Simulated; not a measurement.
# Optical spectrum of ZrS2 (model structure), level by level, part 2 of 2

Settings are changed, step by step, from a base run on ZrS2 (model structure). The structure is a model built here, which may or may not match a known phase.

DFT, PBE, plane-wave PAW, default files, scalar-relativistic, independent-particle optical response without local fields.

So far. Step 4 (Functional PBEsol): The static polarisability goes from 4.94 to 5.17 Å, the least direct gap goes from 1.69 to 1.63 eV, the onset goes from 1.69 to 1.63 eV and the strongest peak goes from 2.37 to 2.31 eV, at about the same cost. Step 5 (Spin-orbit coupling): The static polarisability stays at 4.94 Å, the least direct gap goes from 1.69 to 1.65 eV, the onset goes from 1.69 to 1.65 eV and the strongest peak stays at 2.37 eV, at 8.8 times the base run's time.

**7. Line width, 0.3 eV**

The broadening is typed; it stands in for lifetimes and for the finite mesh, and it sets peak heights.

The input, input.yaml:

```yaml
crystal:
  lattice:
    - [3.6859212723, 3.0e-09, 0.0]
    - [-1.8429606388, 3.1921014567, 0.0]
    - [0.0, 0.0, 17.9]
  atoms:
    - { symbol: Zr, position: [0.0, 0.0, 0.5] }
    - { symbol: S, position: [0.3333333333, 0.6666666667, 0.4191141552] }
    - { symbol: S, position: [0.6666666667, 0.3333333333, 0.5808858448] }
kpoints:
  mp_grid: { grid: [8, 8, 1] }
scf:
  occupations: { method: fixed }
hamiltonian:
  xc: pbe
  pseudopotentials: { kind: paw }
output:
  optics:
    e_range: [0, 10]
    de: 0.05
    sigma: 0.3
    nscf_kmesh: { grid: [15, 15, 1] }
    bands: { spectra_wanted_up_to: 10 }
```

On the command line:

```
> dft run input.yaml --threads 4 --pin off --max-ram 8192MiB --backend cpu --events-out ev --progress --plain --runs-dir out
```

Numbers of over 12 decimals in the logs are rounded to 6 here.

Output:

```text
[...]
Crystal: 3 atoms, lattice volume = 210.608 Å³
Basis set: ecut = 420 eV, 4115 PW (Γ)
Bands: 16, of which v1, the nominal top of the filled ones, is band 12 counted from 1 (11 counted from 0)
[...]
k-points: 10 of 64
[...]
SCF 1 converged in 9 iterations: F = -5992.644051 eV  dr2 = 6.49e-13
[...]
SCF converged after 9 iterations
Free energy (F): -5992.644051 eV
[...]
Fermi energy:    -2.138666 eV
[...]
(head of the table of spectra)
# eps_inf(xx yy zz) = 4.483377 4.483377 2.934946
# eps_inf_bands = all
# eps_inf_summed_bands(xx yy zz) = 4.462977 4.462977 2.913322
# eps_inf_completed(xx yy zz) = 4.483377 4.483377 2.934946
# k_sum = mesh_cells
# eps2_relative_error = 0.0007
# eps_inf_relative_error = 0.0042
# f_sum_n_eff(xx yy zz) = 18.828835 18.828835 18.789657 of n_electrons = 24.000000
# f_sum_n_eff_momentum_only(xx yy zz) = 21.001426 21.001426 21.046681
# n_bands = 36
# n_bands_set_by = photon_energy
# valid_up_to_ev = 14.026317
# evaluated_top_ev = 66.750000
# all_electron_strengths = true
# band_completion = completed
# lanczos_steps = 8
# wanted_up_to_ev = 10.000000
# change_inside_cells = 0.0007 (estimated)
```

Elapsed: 7.1 s, on 4 threads of Intel Xeon 6975P-C (Granite Rapids), shared host; peak memory 0.82 GiB.

Numbers from this step:

```
static polarisability along x                         : 4.962 Å
onset (0.5 % absorbance, or the direct gap if higher) : 1.691 eV
strongest absorbance peak                             : 5.557 eV
peak absorbance                                       : 16.81 %
least direct gap on the mesh                          : 1.691 eV
bands summed                                          : 36
spectra valid up to                                   : 14.03 eV
program's estimate of the k-sum error in Im epsilon   : 0.07 %
electrons in the f-sum                                : 18.83
```

The absorbance of the free sheet has structure finer than the step of the table below, so its rows give means over 0.25 eV, whole bins alone (the curve runs from 0 to 10 eV). Peaks (eV: height): base run 2.350: 19.9, 4.150: 10.3, 5.050: 16.2, 5.700: 18.4, 6.250: 16.2, 7.550: 8.69, 9.050: 13.7; line width, 0.3 eV 2.400: 13.4, 5.550: 16.8, 9.050: 10.0.

The runs together. Table of absorbance of the free sheet by photon energy; means over each step:

```
photon energy (eV)  base run (%)  line width, 0.3 eV (%)
              0.75             0                  2.6e-5
              1.00             0                 0.00259
              1.25             0                  0.0740
              1.50        0.0253                   0.701
              1.75          2.72                    2.83
              2.00          5.47                    7.08
              2.25          15.1                    12.0
              2.50          13.3                    12.5
              2.75          7.33                    8.64
              3.00          4.67                    5.34
              3.25          3.18                    3.59
              3.50          2.50                    3.00
              3.75          3.16                    3.82
              4.00          6.30                    5.98
              4.25          8.24                    7.66
              4.50          8.14                    8.31
              4.75          8.40                    10.2
              5.00          15.0                    13.4
              5.25          15.1                    15.5
              5.50          17.6                    16.7
              5.75          16.3                    16.2
              6.00          14.5                    15.2
              6.25          15.5                    14.5
              6.50          12.7                    12.4
              6.75          8.24                    9.32
              7.00          7.21                    7.31
              7.25          5.73                    6.52
              7.50          7.26                    6.49
              7.75          5.81                    6.16
              8.00          5.25                    6.00
              8.25          7.37                    6.55
              8.50          6.18                    6.97
              8.75          7.81                    8.36
              9.00          11.7                    9.85
              9.25          8.65                    9.54
              9.50          9.01                    8.88
              9.75          8.27                    8.64
```

The static polarisability goes from 4.94 to 4.96 Å, the least direct gap stays at 1.69 eV, the onset stays at 1.69 eV and the strongest peak, at 2.37 eV before, now lies at 5.56 eV, at about the same cost.

**8. Functional r2SCAN**

r2SCAN is a meta-GGA; through the kinetic-energy density it tends to open gaps somewhat over a GGA.

This step: DFT, r2SCAN, plane-wave PAW, default files, scalar-relativistic, independent-particle optical response without local fields.

Changes to input.yaml since step 7:

```diff
@@ -14,3 +14,3 @@
 hamiltonian:
-  xc: pbe
+  xc: r2scan
   pseudopotentials: { kind: paw }
@@ -20,3 +20,3 @@
     de: 0.05
-    sigma: 0.3
+    sigma: 0.05
     nscf_kmesh: { grid: [15, 15, 1] }
```

Output:

```text
[...]
Crystal: 3 atoms, lattice volume = 210.608 Å³
Basis set: ecut = 500 eV, 5381 PW (Γ), exchange–correlation on 108×108×540 points (64 copies of the dense FFT grid, shifted against one another)
Bands: 16, of which v1, the nominal top of the filled ones, is band 12 counted from 1 (11 counted from 0)
[...]
k-points: 10 of 64
[...]
SCF 1 converged in 10 iterations: F = -6011.991907 eV  dr2 = 1.96e-13
[...]
SCF converged after 10 iterations
Free energy (F): -6011.991907 eV
[...]
Fermi energy:    -2.434003 eV
[...]
(head of the table of spectra)
# eps_inf(xx yy zz) = 3.845126 3.845126 2.707061
# eps_inf_bands = all
# eps_inf_summed_bands(xx yy zz) = 3.814272 3.814272 2.673198
# eps_inf_completed(xx yy zz) = 3.845126 3.845126 2.707061
# k_sum = mesh_cells
# eps2_relative_error = 0.0010
# eps_inf_relative_error = 0.0042
# f_sum_n_eff(xx yy zz) = 19.215640 19.215640 19.107627 of n_electrons = 24.000000
# f_sum_n_eff_momentum_only(xx yy zz) = 19.260879 19.260879 19.221356
# n_bands = 32
# n_bands_set_by = photon_energy
# valid_up_to_ev = 13.920203
# evaluated_top_ev = 65.700000
# all_electron_strengths = true
# band_completion = completed
# lanczos_steps = 11
# wanted_up_to_ev = 10.000000
# change_inside_cells = 0.0015 (estimated)
```

The job ended after 22 s (4 threads; peak memory 1.2 GiB).

Read-outs, printed or worked out from the files:

* static polarisability along x: 4.053 Å
* onset (0.5 % absorbance, or the direct gap if higher): 2.025 eV
* strongest absorbance peak: 2.722 eV
* peak absorbance: 19.77 %
* least direct gap on the mesh: 2.025 eV
* bands summed: 32
* spectra valid up to: 13.92 eV
* program's estimate of the k-sum error in Im epsilon: 0.1 %
* electrons in the f-sum: 19.22

The absorbance of the free sheet has structure finer than the step of the table below, so its rows give means over 0.25 eV, whole bins alone (the curve runs from 0 to 10 eV). Peaks (eV: height): base run 2.350: 19.9, 4.150: 10.3, 5.050: 16.2, 5.700: 18.4, 6.250: 16.2, 7.550: 8.69, 9.050: 13.7; functional r2SCAN 2.700: 19.5, 4.550: 9.89, 5.350: 17.3, 5.800: 18.7, 6.600: 17.8, 8.000: 9.01, 9.500: 14.3.

The runs together. Table of absorbance of the free sheet by photon energy; means over each step:

```
photon energy (eV)  base run (%)  functional r2SCAN (%)
              1.25             0                      0
              1.50        0.0253                      0
              1.75          2.72                 3.4e-5
              2.00          5.47                   1.47
              2.25          15.1                   4.27
              2.50          13.3                   9.89
              2.75          7.33                   16.4
              3.00          4.67                   8.80
              3.25          3.18                   5.81
              3.50          2.50                   3.89
              3.75          3.16                   2.83
              4.00          6.30                   2.60
              4.25          8.24                   3.73
              4.50          8.14                   7.71
              4.75          8.40                   7.99
              5.00          15.0                   7.56
              5.25          15.1                   12.7
              5.50          17.6                   15.4
              5.75          16.3                   17.0
              6.00          14.5                   17.5
              6.25          15.5                   14.8
              6.50          12.7                   15.5
              6.75          8.24                   14.4
              7.00          7.21                   11.5
              7.25          5.73                   7.24
              7.50          7.26                   6.89
              7.75          5.81                   5.49
              8.00          5.25                   7.12
              8.25          7.37                   5.91
              8.50          6.18                   4.60
              8.75          7.81                   4.83
              9.00          11.7                   6.72
              9.25          8.65                   7.06
              9.50          9.01                   11.5
              9.75          8.27                   7.98
```

The static polarisability goes from 4.94 to 4.05 Å, the least direct gap goes from 1.69 to 2.03 eV, the onset goes from 1.69 to 2.03 eV and the strongest peak goes from 2.37 to 2.72 eV, at 3.1 times the base run's time.

**9. Cost and result**

Missteps, static runs and runs along another axis are left out of this table.

Times are for 4 threads of Intel Xeon 6975P-C (Granite Rapids), shared host. The runs compared:

```
no.                  run  strongest absorbance peak (eV)  static polarisability along x (Å)  onset (0.5 % absorbance, or the direct gap if higher) (eV)   time  memory (GiB)
  1             spectrum                           2.368                              4.936                                                       1.691    7 s          0.84
  2    functional PBEsol                           2.315                              5.167                                                       1.630  7.8 s          0.87
  3  spin-orbit coupling                           2.373                              4.937                                                       1.647   61 s           1.6
  4   line width, 0.3 eV                           5.557                              4.962                                                       1.691  7.1 s          0.82
  5    functional r2SCAN                           2.722                              4.053                                                       2.025   22 s           1.2
```

**10. Results**

- static polarisability along x: 4.94 Å
- onset (0.5 % absorbance, or the direct gap if higher): 1.69 eV
- strongest absorbance peak: 2.37 eV
- peak absorbance: 20.1 %

The static polarisability, missteps apart, moves most in “functional r2SCAN” (-18 %) and “functional PBEsol” (+5 %). It changes by under 1 % in “line width, 0.3 eV” and “spin-orbit coupling”. In the base run the highest peak of the absorbance is 20.1 % of normally incident light, at 2.37 eV (E ∥ x, up to 10 eV). Excitons and phonon-assisted transitions are missing, and so are local fields; PBE gaps are as a rule too small, which pulls the onset down and the polarisability up. In the base run ε includes the program's bounded estimate of what the bands above those summed add. In the base run the cell is 17.9 Å high, and the in-plane polarisability is (ε − 1) times that height over 4π; a run in another cell uses its own height.

[Logs are printed without paths, hosts, clocks, repeated set-up lines and the standing remarks that a program may print on its own settings, such as how far it seeks lower states.]

[Hosts, paths, dates, database ids (printed as entryN), source tags and the programs' standing remarks are cut or masked in the printed files.]
